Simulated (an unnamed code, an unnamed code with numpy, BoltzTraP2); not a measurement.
# MgO: Seebeck coefficient, 600 K against p-type doping, fitted and tested on a withheld row

System: MgO, 2 Mg and 2 O in the cell, space group P6_3/mmc. Cell as run: a = 3.494, b = 3.494, c = 4.194 Å, angles 90.0, 90.0, 120.0°, 4 atoms. From the study “MgO: band edges, effective masses and transport”.

Method: DFT PBEsol, scalar-relativistic, plane waves, PAW (unnamed code). Settings shared by all rows: cutoff 420 eV. Semilocal functionals usually give gaps that are too small, and light masses that are too light along with them.

Boltzmann transport in rigid bands with a constant relaxation time, without phonon drag. Mean of the diagonal.

Computed values, one withheld:

```tsv
p-type doping (cm⁻³)	Seebeck coefficient, 600 K (μV/K)
1.000e17	834.7
1.000e18	636.4
3.000e18	541.9
1.000e19	?
3.000e19	346.9
1.000e20	251.5
3.000e20	178.1
1.000e21	132.2
```

Q: Fit the rows given and predict the Seebeck coefficient, 600 K at p-type doping = 1.000e19 cm⁻³.

**Law.** For a non-degenerate semiconductor the Seebeck coefficient moves by (k/e) ln 10 = 198 μV/K for each decade of carriers, a straight line in log10 n. Only rows with |S| over 200 μV/K (a picked bound, near the onset of degeneracy) and past any maximum of |S| are used. In symbols, S = c0 + c1 log10 n, with Seebeck coefficient, 600 K in μV/K.

**Fit.** Least squares on 5 rows: the means are 18.5908 for log10 n and 522.28 for the value; the sums about the means are Sxx = 5.66383 and Sxy = -1103.66. So c1 = Sxy/Sxx = -194.86 and c0 = 522.28 − c1 × 18.5908 = 4144.89.

```tsv
p-type doping (cm⁻³)	log10 n	computed	fit	computed − fit
1.000e17	17	834.7	832.27	2.43
1.000e18	18	636.4	637.41	-1.01
3.000e18	18.477	541.9	544.46	-2.56
3.000e19	19.477	346.9	349.60	-2.70
1.000e20	20	251.5	247.69	3.81
```

The slope is -195 μV/K a decade, 98 % of the non-degenerate 198.

**Prediction.** At p-type doping = 1.000e19 cm⁻³, log10 n = 19, so the law predicts 442.55 μV/K. The computed value is 439.1 μV/K, 3.45 below the prediction (0.8 % of it). The row lies between fitted rows, so this is an interpolation. The miss is 1.3 times the rms residual of the fit, 2.66.

Wall times in the study that this comes from, which may hold more runs than are used here (unnamed code, PBEsol, MgO, 4 atoms, cutoff 420 eV), all on 2 threads of Arm Neoverse N1, shared host:

| run | k-mesh | dense mesh | runs | wall time |
| --- | --- | --- | --- | --- |
| SCF | 6×6×4 | – | 1 | 0.97 s |
| cell relaxation | 9×9×6 | – | 2 | 4.3 to 13 s each |
| SCF, dense-mesh levels and bands, from a saved state | 9×9×6 | 21×21×14 | 1 | 14 s |
| SCF and states at listed k-points, from a saved state | 9×9×6 | – | 1 | 6.3 s |

[Launcher and loader lines and one remark on files are left out of these logs.]

[Logs are printed without paths, hosts, clocks, repeated set-up lines and the standing remarks that a program may print on its own settings, such as how far it seeks lower states.]

[Hosts, paths, dates, database ids (printed as entryN), source tags and the programs' standing remarks are cut or masked in the printed files.]
